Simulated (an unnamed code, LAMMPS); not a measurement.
# Amorphous ZrO2 at 4.47 g/cm^3 (84 atoms): relaxation and levels of theory

Which bonds does the relaxation leave, and how do the Kohn-Sham gap, forces and pressure change with k-mesh and functional?

Calculated with the unnamed code: Kohn-Sham DFT, PBE, PAW (set soft_2), plane waves; cutoff 420 eV, Γ point, fermi-dirac smearing of 0.025 eV.

**The cell**

Density at the start: 4.47 g/cm³. The cell holds 84 atoms: 28 Zr and 56 O. Its edges and angles: a = 10.861 Å, b = 10.861 Å, c = 10.861 Å, α = 90.0°, β = 90.0°, γ = 90.0°. 84 atoms (28 Zr, 56 O) placed at random at 4.47 g/cm³, melted at 5000 K for 10 ps at fixed volume with the Morse and Coulomb pair potential with partial charges (Pedone, Malavasi, Menziani, Cormack and Segre, J. Phys. Chem. B 110, 11780 (2006)). Quenched from 5000 K to 300 K at 50 K/ps and fixed volume, held 5 ps, then minimised at fixed cell.

The atoms were relaxed with PBE. The walk converged after 16 steps, with a largest force component of 0.0156 eV/Å; it began at an r.m.s. force component of 0.51 eV/Å. The energy fell by 39.5 meV an atom.

The input of the reference single point:

```yaml
crystal:
  lattice:
    - [10.8609, 0.0, 0.0]
    - [0.0, 10.8609, 0.0]
    - [0.0, 0.0, 10.8609]
  atoms:
    - { symbol: Zr, position: [0.06568, 0.17372, 0.42291] }
    - { symbol: Zr, position: [0.83956, 0.38479, 0.18985] }
    - { symbol: Zr, position: [0.57579, 0.50386, 0.62726] }
    - { symbol: Zr, position: [0.55134, 0.84719, 0.57751] }
    [... 78 atom lines left out ...]
    - { symbol: O, position: [0.17122, 0.4316, 0.73789] }
    - { symbol: O, position: [0.06905, 0.79279, 0.19934] }
kpoints:
  mp_grid: { grid: [1, 1, 1] }
hamiltonian:
  xc: pbe
scf:
  occupations: { method: fermi_dirac, width: 0.025 }
output:
  forces: true
  stress: true
  populations: true
  dos:
    method: { smearing: { sigma: 0.08 } }
    de: 0.05
    projected: { site_lists: { O: [O], Zr: [Zr] } }
  eigenvalues: true
  write_density: true
  write_potential: true
  volumetric_format: npy
```

**Bonds after relaxation**

Bonds by pair of elements; cutoffs follow the first minimum of g(r), held within bounds set by covalent radii, and pairs that aren't listed don't count as bonded:

| pair A-B | cutoff (Å) | bonds | mean length (Å) | spread (Å) | shortest (Å) | B about A | A about B |
| --- | --- | --- | --- | --- | --- | --- | --- |
| O-Zr | 2.88 | 159 | 2.15 | 0.166 | 1.92 | 2.84 | 5.68 |

How many atoms have how many bonded neighbours:

| element | mean | 2 | 3 | 4 | 5 | 6 | 7 |
| --- | --- | --- | --- | --- | --- | --- | --- |
| O | 2.84 | 13 | 39 | 4 | 0 | 0 | 0 |
| Zr | 5.68 | 0 | 0 | 0 | 11 | 15 | 2 |

**Levels of theory**

Single points at the relaxed geometry:

| functional | k-mesh | Kohn-Sham gap (eV) | pressure (GPa) | r.m.s. force component (eV/Å) | SCF cycles | time |
| --- | --- | --- | --- | --- | --- | --- |
| PBE | 1×1×1 | 3.741 | -5.79 | 0.005 | 9 | 13 s |
| PBE | 2×2×2 | 3.706 | -5.80 | 0.014 | 9 | 2.2 min |
| HSE06 | 1×1×1 | 5.258 | -10.31 | 0.124 | 20 | 4 min |
| r2SCAN | 1×1×1 | 4.197 | -8.66 | 0.040 | 11 | 34 s |
| PBEsol | 1×1×1 | 3.693 | -10.16 | 0.071 | 11 | 14 s |

The gap is that between the highest filled and lowest empty Kohn-Sham level on the run's k-points. Cutoffs: 420 eV for PBE, HSE06 and PBEsol; 500 eV for r2SCAN. Times come from shared hosts and are rough.

**Findings**

By these cutoffs 70 % of O atoms have 3 and 54 % of Zr atoms have 6 neighbours. The Kohn-Sham gap is 3.74 eV with PBE on the 1×1×1 mesh and 3.71 eV on 2×2×2. On the 1×1×1 mesh HSE06 changes the gap by +1.52 eV against PBE. Carrying that shift over to the 2×2×2 mesh gives 3.71 + 1.52 = 5.22 eV, an estimate that takes the shift to be alike at all k-points. On the reference's mesh the gap changes with r2SCAN by +0.46 eV and PBEsol by -0.05 eV. Against the reference the pressure changes with HSE06 by -4.5 GPa, r2SCAN by -2.9 GPa and PBEsol by -4.4 GPa; a negative change means a smaller volume than PBE would take. The denser mesh moves the energy by -0.8 meV/atom and the pressure by -0.01 GPa.

Limits: All single points share the geometry relaxed with PBE. The density was set when the cell was made, as one point of a scan, and needn't be that of the real material. One sample; tail or defect levels can set the gap of a disordered cell. The quench rate of 50 K/ps is many orders above laboratory rates, so the cell is likely richer in defects and strain than a real sample. The network of bonds at the start is that of the classical potential that made the cell, and needn't be the one that DFT or experiment would give. In some runs the program notes that it cut back its work space to fit the memory limit, the exchange threshold is loose for the stress and the SCF threshold is loose for the stress.

Wall times in the study that this comes from, which may hold more runs than are used here (ZrO2, 84 atoms), on shared hosts:

| program | run | level | k-mesh | cutoff | hardware | wall time |
| --- | --- | --- | --- | --- | --- | --- |
| unnamed code | SCF | PBE | 1×1×1 | 420 eV | 4 threads of Intel Xeon at 2.60GHz (Ice Lake) | 9.6 s |
| unnamed code | relaxation of atoms | PBE | 1×1×1 | 420 eV | 4 threads of Intel Xeon at 2.60GHz (Ice Lake) | 1.8 min |
| unnamed code | SCF and DOS | PBE | 1×1×1 | 420 eV | 4 threads of Intel Xeon at 2.60GHz (Ice Lake) | 13 s |
| unnamed code | SCF and DOS | PBE | 2×2×2 | 420 eV | 4 threads of Intel Xeon at 2.60GHz (Ice Lake) | 2.2 min |
| unnamed code | SCF and DOS | HSE06 | 1×1×1 | 420 eV | 4 threads of Intel Xeon at 2.60GHz (Ice Lake) | 4 min |
| unnamed code | SCF and DOS | r2SCAN | 1×1×1 | 500 eV | 4 threads of Intel Xeon at 2.60GHz (Ice Lake) | 34 s |
| unnamed code | SCF and DOS | PBEsol | 1×1×1 | 420 eV | 4 threads of Intel Xeon at 2.60GHz (Ice Lake) | 14 s |

[Logs are printed without paths, hosts, clocks, repeated set-up lines and the standing remarks that a program may print on its own settings, such as how far it seeks lower states.]

[Hosts, paths, dates, database ids (printed as entryN), source tags and the programs' standing remarks are cut or masked in the printed files.]
